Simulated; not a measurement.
**PbI2 (model structure) sheet: optical absorption**

Wanted: the polarisability per area and the absorbance of a PbI2 (model structure) sheet. The cell was made here by substitution or stacking, whether or not such a phase is known.

Main program and level: unnamed code; DFT, PBE, plane-wave PAW, default files, scalar-relativistic, independent-particle optical response without local fields.

Most raw output is cut from this account.

### Step 1. The structure

The cell holds 3 atoms: 1 Pb and 2 I. Cell: a = 4.373 Å, b = 4.373 Å, c = 30.989 Å, α = 90.0°, β = 90.0°, γ = 120.0°. All Ge replaced by Pb in a single layer of GeI2. Vacuum lies along c. The height across the vacuum is the one that the program set for its solve, not the one typed.

As a file:

```cif
data_structure
_symmetry_space_group_name_H-M 'P 1'
_symmetry_Int_Tables_number 1
_cell_length_a 4.3728
_cell_length_b 4.3728
_cell_length_c 30.9892
_cell_angle_alpha 90.000
_cell_angle_beta 90.000
_cell_angle_gamma 120.000
_cell_volume 513.17
loop_
_atom_site_label
_atom_site_type_symbol
_atom_site_fract_x
_atom_site_fract_y
_atom_site_fract_z
_atom_site_occupancy
Pb1 Pb 0.33333 0.66667 0.31293 1
I2 I 0.00000 0.00000 0.37093 1
I3 I 0.66667 0.33333 0.25493 1
```

### Step 2. Relaxation

The structure was built or cut out here, so it is relaxed before any spectrum is computed.

This step: DFT, PBE, plane-wave PAW, default files, scalar-relativistic, relaxation.

input.yaml reads:

```yaml
crystal:
  lattice:
    - [4.3728191, 0.0, 0.0]
    - [-2.18640955, 3.78697243, 0.0]
    - [0.0, 0.0, 19.395]
  atoms:
    - { symbol: Pb, position: [0.33333333, 0.66666667, 0.5] }
    - { symbol: I, position: [0.0, 0.0, 0.59266836] }
    - { symbol: I, position: [0.66666667, 0.33333333, 0.40733164] }
  periodic: [true, true, false]
kpoints:
  mp_grid: { grid: [7, 7, 1] }
scf:
  occupations: { method: fermi_dirac, width: 0.05 }
hamiltonian:
  xc: pbe
  pseudopotentials: { kind: paw }
output:
  forces: true
  stress: true
relax:
  f_tol: 0.02
  max_steps: 50
  cell: {}
```

The run is started by

```bash
$ dft run input.yaml --threads 4 --pin off --max-ram 8192MiB --backend cpu --events-out ev --progress --plain --runs-dir out
```

It took 11 s on 4 threads of Intel Xeon Platinum 8488C (Sapphire Rapids), shared host; peak memory 0.97 GiB.

With the open boundary the program solves in a cell lengthened to 31.0 Å along the normal; volumes below are of that cell.

Relaxation path:

```
step  energy less that of the first step (eV)  largest force component (eV/Å)  volume (Å³)
   1                                   0.0000                          1.0032       513.17
   2                                  -0.2516                          0.0018       526.73
   3                                  -0.2822                          0.0202       543.18
   4                                  -0.3115                          0.0194       579.30
   5                                  -0.3121                          0.0064       584.74
  6*                                  -0.3135                          0.0064       584.74
```

Relaxation steps marked * repeat the geometry before them on a plane-wave basis chosen anew for their cell, so energy and pressure can jump there.

Forces are held to the 12 operations that the run works with; a distortion that breaks them can't arise in this run.

```
cell as run  before  after  change
      a (Å)   4.373  4.668  +6.7 %
      b (Å)   4.373  4.668  +6.7 %
```

The atoms that moved most (Å, along periodic axes as changes of fractional coordinates times the final cell, across vacuum about the mean position):

```
atom     dx     dy      dz  length
  I3  0.000  0.000  -0.067   0.067
  I2  0.000  0.000   0.067   0.067
```

The relaxed structure:

```
Pb I
1.0
     4.66777    0.00000    0.00000
    -2.33388    4.04240    0.00000
     0.00000    0.00000   30.98921
Pb I
1 2
Cartesian
  0.0000 2.6949 9.6975
  0.0000 0.0000 11.5620
  2.3339 1.3475 7.8330
```

The relaxation ends with a largest force component of 0.0064 eV/Å.

### Step 3. Ground state and bands

The self-consistent density comes first; it also tells whether there is a gap, which decides the occupations and the need for a Drude term.

This step: DFT, PBE, plane-wave PAW, default files, scalar-relativistic, ground state.

The cell differs from the one that the last finished run ended in (c 30.989 → 18.730 Å).

input.yaml reads:

```yaml
crystal:
  lattice:
    - [4.6677666308, 0.0, 0.0]
    - [-2.3338833154, 4.0424044812, 0.0]
    - [0.0, 0.0, 18.73]
  atoms:
    - { symbol: Pb, position: [0.3333333333, 0.6666666667, 0.5] }
    - { symbol: I, position: [0.0, 0.0, 0.5995449117] }
    - { symbol: I, position: [0.6666666667, 0.3333333333, 0.4004550883] }
kpoints:
  mp_grid: { grid: [7, 7, 1] }
  band_path:
    path:
      - [0.0, 0.0, 0.0]
      - [0.5, 0.0, 0.0]
      - [0.33333333, 0.33333333, 0.0]
      - [0.0, 0.0, 0.0]
    npoints: 20
scf:
  occupations: { method: fermi_dirac, width: 0.05 }
  n_extra_bands: 7
hamiltonian:
  xc: pbe
  pseudopotentials: { kind: paw }
output:
  forces: true
  stress: true
  populations: true
  write_bands: true
  write_density: true
  write_potential: true
  elf: true
  volumetric_format: npy
```

Wall time 4 s (4 threads); peak memory 0.81 GiB; 14 s of CPU time.

This step gave:

| Quantity | Value |
| --- | --- |
| free energy | -26934.2400 eV |
| Fermi energy | -1.139 eV |
| gap by band count | 2.529 eV |
| electrons | 48 |
| symmetry operations | 12 |
| gap on the k-mesh | 2.529 eV |
| gap on the path | 2.522 eV |
| least direct gap on the path | 2.859 eV |

There is a gap, 2.52 eV on the path, so no carriers' term is needed. The cell is left with forces up to 0.01 eV/Å after its relaxation.

The electronic bands at the labelled points (eV, zero at the Fermi level; v1 is the highest filled band, c1 the lowest empty one):

```
  point     v4     v3     v2     v1    c1    c2    c3    c4
      Γ  -2.04  -1.82  -1.82  -1.68  1.20  2.14  2.14  4.43
halfway  -2.54  -2.07  -1.81  -1.42  1.82  2.55  2.66  4.93
      M  -2.86  -2.03  -1.90  -1.82  1.99  2.79  3.02  4.55
halfway  -2.99  -2.08  -2.02  -1.52  2.44  2.66  3.05  4.98
      K  -3.28  -2.08  -2.08  -1.41  2.68  2.68  3.17  5.89
halfway  -2.45  -2.11  -1.93  -1.34  2.18  2.40  2.75  5.11
      Γ  -2.04  -1.82  -1.82  -1.68  1.20  2.14  2.14  4.43
```

ELF in the ca plane at fractional y = 0.000, with atoms of I within 0.2 Å of it. It is the smooth field of the valence electrons, not physical close to the nuclei.

Values, 6 rows by 16 columns, each cell a mean:
```
0.00 0.00 0.00 0.00 0.00 0.02 0.04 0.04 0.54 0.45 0.70 0.40 0.03 0.00 0.00 0.00
0.00 0.00 0.00 0.00 0.03 0.26 0.43 0.13 0.27 0.67 0.65 0.20 0.01 0.00 0.00 0.00
0.00 0.00 0.00 0.00 0.10 0.55 0.71 0.28 0.19 0.14 0.10 0.01 0.00 0.00 0.00 0.00
0.00 0.00 0.00 0.00 0.08 0.51 0.68 0.26 0.18 0.27 0.22 0.03 0.00 0.00 0.00 0.00
0.00 0.00 0.00 0.00 0.02 0.17 0.30 0.09 0.35 0.69 0.71 0.26 0.01 0.00 0.00 0.00
0.00 0.00 0.00 0.00 0.00 0.01 0.02 0.04 0.57 0.39 0.67 0.42 0.03 0.00 0.00 0.00
```
Atoms in or near the plane, at fractional coordinates: I at (0.60, 0.00).

Valence density in the ca plane at fractional y = 0.000, with atoms of I within 0.2 Å of it. It is the smooth field of the valence electrons, not physical close to the nuclei.

Ten steps, logarithmic in the rise over the least value, from '0' (0 e/Å³) to '9' (16 e/Å³), each cell a mean:
```
00000000000000000000000237984200000000000000
00000000000000000000000124543100000000000000
00000000000000000000000112221000000000000000
00000000000000001111111100000000000000000000
00000000000000001121111100000000000000000000
00000000000000001111111100000000000000000000
00000000000000000111000011110000000000000000
00000000000000000000000122332100000000000000
00000000000000000000000135763100000000000000
00000000000000000000000248985200000000000000
```
Atoms in or near the plane, at fractional coordinates: I at (0.60, 0.00).

### Step 4. Spectrum

With the density converged, the vertical transitions are summed over the zone.

This step: DFT, PBE, plane-wave PAW, default files, scalar-relativistic, independent-particle optical response without local fields.

input.yaml, the sections that differ from step 3:

```yaml
kpoints:
  mp_grid: { grid: [7, 7, 1] }
scf:
  occupations: { method: fixed }
output:
  optics:
    e_range: [0, 20]
    de: 0.05
    sigma: 0.1
    nscf_kmesh: { grid: [12, 12, 1] }
    bands: { spectra_wanted_up_to: 20 }
# crystal, hamiltonian: as in step 3
```

Run time: 32 s. Hardware: 4 threads; peak memory 1.8 GiB; 2 min of CPU time.

Numbers from this step:

```
static polarisability along x                         : 3.267 Å
onset (0.5 % absorbance, or the direct gap if higher) : 2.918 eV
strongest absorbance peak                             : 3.933 eV
peak absorbance                                       : 24.37 %
least direct gap on the mesh                          : 2.879 eV
bands summed                                          : 128
spectra valid up to                                   : 27.16 eV
program's estimate of the k-sum error in Im epsilon   : 0.11 %
electrons in the f-sum                                : 35.09
```

The absorbance of the free sheet, E ∥ x or y has structure finer than the step of the table below, so its rows give means over 1 eV, whole bins alone (the curve runs from 0 to 20 eV). Peaks (eV: height): 4.0: 24.3, 7.5: 16.2, 19.9: 7.84.

The absorbance of the free sheet, E ∥ x or y by photon energy; means over each step:

```
photon energy (eV)  absorbance of the free sheet, E ∥ x or y (%)
                 2                                             0
                 3                                          3.52
                 4                                          19.6
                 5                                          9.78
                 6                                          1.81
                 7                                          5.22
                 8                                          11.1
                 9                                          7.28
                10                                          7.98
                11                                          7.38
                12                                          4.41
                13                                          3.12
                14                                          3.04
                15                                          4.08
                16                                          2.41
                17                                          1.73
                18                                          1.41
                19                                          2.57
```

The Im polarisability per area, E ∥ x or y has structure finer than the step of the table below, so its rows give means over 1 eV, whole bins alone (the curve runs from 0 to 20 eV). Peaks (eV: height): 3.9: 13.3, 7.5: 4.07.

Im polarisability per area, E ∥ x or y against photon energy; means over each step:

```
photon energy (eV)  Im polarisability per area, E ∥ x or y (Å)
                 2                                           0
                 3                                        1.85
                 4                                        9.96
                 5                                        3.68
                 6                                       0.477
                 7                                        1.25
                 8                                        2.50
                 9                                        1.37
                10                                        1.36
                11                                        1.15
                12                                       0.607
                13                                       0.390
                14                                       0.351
                15                                       0.448
                16                                       0.243
                17                                       0.163
                18                                       0.125
                19                                       0.218
```

Table of Re polarisability per area, E ∥ x or y by photon energy:

```
photon energy (eV)  Re polarisability per area, E ∥ x or y (Å)
                 0                                        3.27
                 1                                        3.45
                 2                                        4.19
                 3                                        8.40
                 4                                       0.113
                 5                                       -3.20
                 6                                      -0.664
                 7                                       0.440
                 8                                       -1.05
                 9                                      -0.492
                10                                      -0.592
                11                                      -0.932
                12                                      -0.878
                13                                      -0.668
                14                                      -0.476
                15                                      -0.542
                16                                      -0.470
                17                                      -0.394
                18                                      -0.282
                19                                     -0.0878
                20                                      -0.571
```

### Step 5. Static response with local fields

Perturbation theory gives the static response with local fields and the functional's kernel, and it needs no empty bands.

This step: DFT, PBE, plane-wave PAW, default files, scalar-relativistic, static field response by perturbation theory with local fields.

input.yaml, the sections that differ from step 4:

```yaml
crystal:
  lattice:
    - [4.6677666308, 0.0, 0.0]
    - [-2.3338833154, 4.0424044812, 0.0]
    - [0.0, 0.0, 18.73]
  atoms:
    - { symbol: Pb, position: [0.3333333333, 0.6666666667, 0.5] }
    - { symbol: I, position: [0.0, 0.0, 0.5995449117] }
    - { symbol: I, position: [0.6666666667, 0.3333333333, 0.4004550883] }
  periodic: [true, true, false]
dielectric: {}
# kpoints, scf, hamiltonian: as in step 4
# output: removed
```

It took 51 s on 4 threads; peak memory 2.1 GiB.

This step gave:

* static polarisability along x: 2.907 Å

Polarisability per area with local fields (Å):

```
2.91 0.00 0.00
0.00 2.91 0.00
0.00 0.00 0.44
```

Diagonal elements. Born, by row:

```
atom  Z*xx (e)  Z*yy (e)  Z*zz (e)
 Pb1     4.007     4.007     0.394
  I2    -2.003    -2.003    -0.197
  I3    -2.003    -2.003    -0.197
```

The principal values of the polarisability per area with local fields are 0.44, 2.91 and 2.91 Å.

### Step 6. What came out

```yaml
gap_on_the_path: 2.52 eV
least_direct_gap_on_the_path: 2.86 eV
static_polarisability_along_x: 3.27 Å
onset_0p5_absorbance_or_the_direct_gap_if_higher: 2.92 eV
strongest_absorbance_peak: 3.93 eV
peak_absorbance: 24.4 %
static_polarisability_along_x_static_response_with_local_fields: 2.91 Å
```

What this shows: At this level (PBE, independent particles) the PbI2 sheet has a static in-plane polarisability of 3.27 Å (2.91 Å with local fields) and absorbs 0.0 % of green light at normal incidence. The gap is indirect (2.52 eV), so absorption without phonons can begin only at the direct gap of 2.86 eV. In the base run the highest peak of the absorbance is 24.4 % of normally incident light, at 3.93 eV (E ∥ x, up to 20 eV). With local fields and the functional's kernel the static response is 2.91 against 3.27 for independent particles (-11 %). In the base spectrum excitons and phonon-assisted transitions are missing, and so are local fields; PBE gaps are as a rule too small, which pulls the onset down and the polarisability up, while the missing spin-orbit coupling works the other way with such heavy atoms. In the base run ε includes the program's bounded estimate of what the bands above those summed add. Spin-orbit coupling is left out although heavy atoms are present. In the base run the cell is 18.7 Å high, and the in-plane polarisability is (ε − 1) times that height over 4π; a run in another cell uses its own height.

[Logs are printed without paths, hosts, clocks, repeated set-up lines and the standing remarks that a program may print on its own settings, such as how far it seeks lower states.]

[Hosts, paths, dates, database ids (printed as entryN), source tags and the programs' standing remarks are cut or masked in the printed files.]
